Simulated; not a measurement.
# Si3N4 (P6_3/m): Sc_Si, q = −1, part 2 of 2

Wanted: the geometry of Sc_Si at charge −1 in Si3N4 (P6_3/m), and the states that it brings. We take a cell of 126 host atoms with 1 Si taken out and 1 Sc put in.

Plane-wave PAW DFT, PBEsol; relaxation and single points of a defect supercell at fixed charge in a uniform background.

So far: Starting point; Geometry, PBEsol.

## (2) Geometry, PBEsol (continued)

Level of this step: plane-wave PAW DFT, PBEsol; relaxation of all atoms of a defect supercell at fixed charge in a uniform background; PAW set soft_1.

Step by step:

```
step  energy less that of the first step (eV)  largest force component (eV/Å)
   1                                   0.0000                         11.9804
   2                                  -6.7736                          5.3854
   3                                  -9.5517                          0.8053
   4                                  -9.6275                          0.4536
   5                                  -9.6642                          0.0647
   6                                  -9.6649                          0.0222
   7                                  -9.6649                          0.0071
```

The atoms that moved most (Å, from the sites as typed, ahead of the random displacement, the mean shift of all atoms taken out):

```
atom      dx      dy      dz  length
 N62   0.204  -0.180   0.000   0.272
 N71   0.030   0.155  -0.214   0.266
N113   0.029   0.154   0.214   0.266
 N76   0.019  -0.153   0.000   0.155
 N67  -0.115  -0.089   0.000   0.145
N119   0.001   0.121   0.027   0.124
 N35   0.001   0.120  -0.027   0.123
Sc44   0.090   0.068   0.000   0.113
```

The largest force component ends at 0.0071 eV/Å, within the tolerance of 0.02 eV/Å. The energy fell by 9.66 eV, counted from the randomly displaced start.

Neighbours of Sc44 at the end:

```
atom  distance (Å)
 N71         1.969
N113         1.969
 N62         1.978
 N67         1.999
 N83         2.907
 Si2         2.940
Si86         2.940
Si56         2.987
```

## (3) Single point

Defect states can disperse in a cell of this size, so the energy is taken again at a 2×2×2 shifted mesh, on the relaxed structure. This run also reports how far each state near the gap is spread.

The sampling is now a 2×2×2 shifted mesh.

The input, qm1.point/input.yaml:

```yaml
crystal:
  checkpoint: "../qm1.relax.run"
  host: checkpoint
total_charge: -1
basis:
  ecutwfc: 420
  xc_grid: 2
hamiltonian:
  xc: pbesol
  pseudopotentials: { kind: paw, paw: { folder: soft_1 }, xc_functional: pbe }
kpoints:
  mp_grid: { grid: [2, 2, 2], shift: [0.5, 0.5, 0.5] }
scf:
  occupations: { method: fermi_dirac, width: 0.01 }
  max_iter: 100
output:
  forces: true
  eigenvalues: true
  charged_corrections:
    epsilon: [4.29, 4.29, 4.37]
    static_epsilon: [8.29, 8.29, 8.25]
    defect_position: [0.352834, 0.473222, 0.583333]
  eigenstates: { localisation: true }
  populations: true
  band_densities: [{ bands: [v1, v1] }, { bands: [c1, c1] }]
  write_density: true
  write_potential: true
  volumetric_format: npy
checkpoint:
  read: "../qm1.relax.run"
  write: "../qm1.point.run"
  compress: false
  write_wavefunctions: false
  write_every: 100000
```

Command:

```console
$ dft run input.yaml --threads 8 --pin off --max-ram 15073MiB --backend cpu --events-out ev --progress --plain --runs-dir out
```

Numbers of over 12 decimals in the logs are rounded to 6 here.

The log of the run:

```text
[...]
crystal.checkpoint: the structure is that of <dir>, a `relax` run, at its step 7: its result, under pbesol at a charge of -1 e; 126 atoms read, 0 with a starting moment; crystal.structure_sha256 for this input is
[...]
Crystal: 126 atoms, lattice volume = 1318.628 Å³
Basis set: ecut = 420 eV, 25805 PW (Γ), exchange–correlation on 180×180×120 points (8 copies of the dense FFT grid, shifted against one another)
Bands: 418, of which v1, the nominal top of the filled ones, is band 292 counted from 1 (291 counted from 0)
Symmetry: 1 space group operations
[...]
k-points: 4 of 8 (time reversal used)
[...]
iter 1 solved again at ethr=3.60e-8 eV; its pass at ethr=3.10e-3 eV (dr2=2.10e-4 eV) is discarded
[...]
SCF iter   4: F=-62444.011424 eV  HF=-62444.011424 eV  |F-HF|=2.16e-8  |Δ(HF+E_count)|=   4.49e-8  Δρ=1.07e-6  dr2=2.45e-8  ethr=1.71e-11  ⟨swp⟩=15.2  Hψ=11420  notcnv=0
SCF 1 converged in 4 iterations: F = -62444.011424 eV  dr2 = 2.45e-8
[...]
SCF converged after 4 iterations
Free energy (F): -62444.011424 eV
[...]
Internal energy: -62444.011424 eV  (E = F + TS)
E sigma→0 (E₀):  -62444.011424 eV
Fermi energy:    10.321899 eV
[...]
--- Forces (eV/Å), atoms counted from 1 ---
  atom   1  Si     0.00174629    -0.00075920     0.00093855
  atom   2  Si    -0.00011902    -0.00106972     0.00036593
  [... 41 atoms left out ...]
  atom  44  Sc    -0.00259030     0.00020474     0.00240668
  [... 4 atoms left out ...]
  atom  49  Si     0.00099380     0.00210243     0.00117582
  [... 6 atoms left out ...]
  atom  56  Si     0.00596236    -0.00442306    -0.00144439
  [... 5 atoms left out ...]
  atom  62  N     -0.00253700    -0.00047442     0.00004889
  [... 4 atoms left out ...]
  atom  67  N     -0.00158278    -0.00411692    -0.00165615
  [... 3 atoms left out ...]
  atom  71  N      0.00044345    -0.00179103    -0.00166911
  [... 11 atoms left out ...]
  atom  83  N     -0.00137246    -0.00011199     0.00149459
  [... 2 atoms left out ...]
  atom  86  Si    -0.00073417    -0.00076098    -0.00024132
  [... 26 atoms left out ...]
  atom 113  N      0.00403629    -0.00281882    -0.00095336
  [... 13 atoms left out ...]
  max |Σ_I F_I| component: 1.51e-5 eV/Å
[...]
F Makov-Payne    = n/a  (the rows are of the electrons' constant alone; dft place-levels tells what screens the charge)
[...]
--- Band table (eV) ---
[...]
[... further k-points left out ...]
--- Löwdin populations: 126 sites ---
  site symbol       q [e]
     0     Si      2.6478
     1     Si      2.6651
  [... 41 atoms left out ...]
    43     Sc     10.0609
  [... 4 atoms left out ...]
    48     Si      2.6590
  [... 6 atoms left out ...]
    55     Si      2.6651
  [... 5 atoms left out ...]
    61      N      5.9006
  [... 4 atoms left out ...]
    66      N      5.8888
  [... 3 atoms left out ...]
    70      N      5.8941
  [... 11 atoms left out ...]
    82      N      5.8959
  [... 2 atoms left out ...]
    85     Si      2.6650
  [... 26 atoms left out ...]
   112      N      5.8941
  [... 13 atoms left out ...]
  spilling = 0.013907 (of n_electrons = 584.000000)
--- Band densities, each state counted as filled ---
  window                                       electrons  max residual (eV)  cut levels
  bands: [v1, v1]                               2.000000             2.5e-9           0
  bands: [c1, c1]                               2.000000             6.8e-5           0
```

Elapsed: 96 s, on 8 threads of Arm Neoverse V2, shared host; peak memory 9.2 GiB.

The column dr2 measures how far the density is from self-consistency, as an energy; F and HF (Harris–Foulkes) agree once it is small.

Under PBEsol at a 2×2×2 shifted mesh the largest force component on this structure is 0.01 eV/Å.

States next to the filling edge at the first k-point, on the run's own zero (eigenstates.tsv). The participation number counts the atoms that a state is spread over, of 126; bands count from 0.

```
spin  band  energy (eV)  occupation  participation  largest share on  share
both   286        7.688        2.00           46.8               N66   0.07
both   287        7.769        2.00           50.7               N23   0.06
both   288        7.819        2.00           36.4               N64   0.09
both   289        7.882        2.00           44.7              N106   0.07
both   290        7.993        2.00           38.5               N62   0.08
both   291        8.083        2.00            8.9               N62   0.27
both   292       12.528        0.00            7.3              Sc44   0.35
both   293       12.620        0.00           25.2              Sc44   0.17
both   294       12.680        0.00           91.5              Sc44   0.04
both   295       12.796        0.00           74.8              Sc44   0.07
both   296       12.930        0.00           53.5              Sc44   0.10
```

Under PBEsol at the first k-point of a 2×2×2 shifted mesh, the highest filled state is spread over 9 of 126 atoms, and the lowest empty one, 4.44 eV above it, is spread over 7 of 126 atoms.

Löwdin populations of the atoms near the centre, and their excess over far atoms of the same element, which can also hold differences between inequivalent host sites (the log counts sites from 0):

```
atom  distance from the centre (Å)  electrons  excess
Sc44                          0.11     10.061       -
 N67                          1.89      5.889  -0.020
 N62                          2.00      5.901  -0.008
 N71                          2.00      5.894  -0.015
N113                          2.00      5.894  -0.015
 Si2                          2.94      2.665   0.017
Si86                          2.94      2.665   0.017
 N83                          3.02      5.896  -0.013
```

Smooth density of the highest filled band in the ab plane at fractional z = 0.583, through the centre, with atoms of Si and Sc and N within 0.45 Å of it.

Values in units of 1e-2 Å⁻³, 13 rows by 16 columns, each cell a mean:
```
0.0 0.0 0.0 0.0 0.0 0.0 0.0 0.0 0.0 0.0 0.1 0.0 0.0 0.0 0.0 0.0
0.0 0.0 0.0 0.0 0.0 0.0 0.0 0.0 0.0 0.0 0.0 0.0 0.0 0.0 0.1 0.1
0.0 0.0 0.0 0.2 0.2 0.0 0.0 0.0 0.2 0.6 0.1 0.0 0.0 0.1 0.5 0.1
0.0 0.0 0.0 0.1 0.1 0.0 0.0 0.3 0.9 0.2 0.0 0.0 0.0 0.2 0.1 0.0
0.1 0.0 0.0 0.0 0.0 0.0 0.0 0.0 0.0 0.0 0.0 0.0 0.0 0.0 0.0 0.1
0.0 0.0 0.0 0.1 0.1 0.0 0.0 0.0 0.0 0.0 0.0 0.0 0.0 0.0 0.0 0.0
0.0 0.0 0.1 1.5 0.4 0.4 0.2 0.0 0.6 1.0 0.2 0.0 0.0 0.0 0.1 0.1
0.0 0.0 0.9 1.2 0.0 0.2 0.2 0.0 0.4 1.1 0.1 0.0 0.0 0.4 0.4 0.1
0.0 0.0 0.1 0.1 0.7 6.8 0.7 0.1 0.0 0.0 0.0 0.0 0.0 0.0 0.0 0.0
0.0 0.0 0.0 0.1 1.1 2.5 0.1 0.0 0.0 0.0 0.0 0.0 0.0 0.0 0.0 0.0
0.0 0.0 0.0 0.1 0.1 0.0 0.0 0.0 0.2 0.3 0.0 0.0 0.0 0.0 0.2 0.1
0.0 0.0 0.1 0.3 0.0 0.0 0.0 0.0 0.5 0.2 0.0 0.0 0.0 0.1 0.8 0.3
0.0 0.0 0.1 0.1 0.0 0.0 0.0 0.0 0.1 0.0 0.1 0.0 0.0 0.0 0.1 0.0
```
Columns run along a (13.2 Å), rows up along b (13.2 Å). Atoms in or near the plane, at fractional coordinates: Si at (0.02, 0.81), Sc at (0.36, 0.47), Si at (0.69, 0.14), Si at (0.19, 0.20), Si at (0.53, 0.88), Si at (0.86, 0.55), Si at (0.12, 0.65), Si at (0.45, 0.31), Si at (0.79, 0.98), N at (0.00, 0.67), N at (0.33, 0.31), N at (0.67, 0.00), N at (0.20, 0.45), N at (0.55, 0.12) and more.

Smooth density of the lowest empty band in the ab plane at fractional z = 0.583, through the centre, with atoms of Si and Sc and N within 0.45 Å of it.

Ten steps, logarithmic in the rise over the least value, from '0' (0.00 Å⁻³) to '9' (0.44 Å⁻³), each cell a mean:
```
0000000000000000000000012100000000000
0000000000000000000000000000000000000
0000000000000000000012210000000000000
0000000000000000001233200000000000000
0000000000000000001122000000100010000
0000000000000000000221000001100110000
0000000000000000002331000001000000000
0000000000000000001233310000000000000
0000000000000001245554310001000000000
0000000000000014566654200011000000000
0000011100000047876532100110000000000
0000112221013689754210000000000000000
0000112321258985210000000000000000000
0000001103699732100001100000000000000
0000000014675111110001100000000000000
0000000012220110000111000000000000000
0000000000122322001110000000000000000
0000000001211232111100000000000000000
0000000011001121100000000000000000000
0000000000000000000000000000000000000
0000000000000000000000000001000000000
0000000000000000000000000011000000000
0000000000000000000000000000000000000
0000000000000000000000000000000000000
```
Columns run along a (13.2 Å), rows up along b (13.2 Å). Atoms in or near the plane, at fractional coordinates: Si at (0.02, 0.81), Sc at (0.36, 0.47), Si at (0.69, 0.14), Si at (0.19, 0.20), Si at (0.53, 0.88), Si at (0.86, 0.55), Si at (0.12, 0.65), Si at (0.45, 0.31), Si at (0.79, 0.98), N at (0.00, 0.67), N at (0.33, 0.31), N at (0.67, 0.00), N at (0.20, 0.45), N at (0.55, 0.12) and more.

Valence density in the ab plane at fractional z = 0.583, through the centre, with atoms of Si and Sc and N within 0.45 Å of it. It is the smooth field of the valence electrons, not physical close to the nuclei.

Ten steps, logarithmic in the rise over the least value, from '0' (0.0 e/Å³) to '9' (7.9 e/Å³), each cell a mean:
```
0001222211111110011124577754222221000
0111111101111111122234555433333210000
2222211012232111233223332122222122322
3233211245553212232344431111112356654
2222112578753111234567532101124688754
4442224787631001135787531011235777543
6654335664310000246775321111224443335
8764334431000000134442111111111212357
7653222210000000112211111110011123577
4332332100000001111000111111112234555
2222221222211344311012232211233223332
1111123565436887421245654211232344432
1011246787569997312578763111223567642
1012357775468863224677642000135788641
1112345432245543334564310000135776421
1111122112467765333432000000134443211
1100011124688764222210000000112211111
1111122235676543232210000011111100111
2111232234433222221122222223221111232
3212332343321111112456543223321134654
2112234665421001135787653222212367874
1001247886421011246776543443223578753
0001357775211111235553346664334565420
0001355542111111122222467875433432100
```
Columns run along a (13.2 Å), rows up along b (13.2 Å). Atoms in or near the plane, at fractional coordinates: Si at (0.02, 0.81), Sc at (0.36, 0.47), Si at (0.69, 0.14), Si at (0.19, 0.20), Si at (0.53, 0.88), Si at (0.86, 0.55), Si at (0.12, 0.65), Si at (0.45, 0.31), Si at (0.79, 0.98), N at (0.00, 0.67), N at (0.33, 0.31), N at (0.67, 0.00), N at (0.20, 0.45), N at (0.55, 0.12) and more.

From the caveats of place-levels on the PBEsol run of this state at a 2×2×2 shifted mesh, each cut to its opening words:

- charge −1: it parts from the run at its places by a charge that spreads by about 3.3 Å along one vector (1.5 Å or more is wide), by its potential at epsilon [4.29, 4.29, [...]

## (4) Results

```json
{"charge": "−1", "total moment": "none, the run has no spin polarisation", "energy gained in the first finished relaxation of this state as set up": "9.66 eV, from the randomly displaced start", "largest displacement from the ideal sites": "0.27 Å", "neighbours of Sc44": "N 1.97, N 1.97, N 1.98, N 2.00, N 2.91, Si 2.94, Si 2.94, Si 2.99 Å", "move of Sc44 off its site": "0.11 Å", "highest filled state at the first k-point": "spread over 9 of 126 atoms", "lowest empty state at the first k-point": "4.44 eV above it, spread over 7 of 126 atoms"}
```

What this shows: At charge −1 the cell relaxes by 9.66 eV from its start (a figure that depends in part on that start) in its first finished relaxation; after the last one (PBEsol) atoms stand up to 0.27 Å from the ideal sites; at the first k-point the highest filled state is spread over 9 of 126 atoms and the lowest empty one lies 4.44 eV above it. place-levels (PBEsol) holds charge −1 at 0 μB, and puts (−1/−2) at 4.53 eV (with band filling) above the valence top, with a gap of 4.19 eV. The energy fell by 9.665 eV from the randomly displaced start; against the sites as typed, N62 ends farthest off, by 0.27 Å, once the mean shift is taken out. Against a neutral run at the same places, place-levels reads the difference in charge as wide (3.33 Å where it is widest against the cell, wide from 1.51 Å); the carrier so read can be that of either run. Keep in mind: the images are only 8.7 Å apart; PBEsol makes the gap too small and tends to spread out bound carriers.

[Logs are printed without paths, hosts, clocks, repeated set-up lines and the standing remarks that a program may print on its own settings, such as how far it seeks lower states.]

[Hosts, paths, dates, database ids (printed as entryN), source tags and the programs' standing remarks are cut or masked in the printed files.]

[A defect's name tells the site on which it was built; relaxed atoms can leave that site.]

[For some hosts the program warned that the k-mesh of the response run may be too coarse for force constants and the static dielectric constant; such warnings are not shown here.]
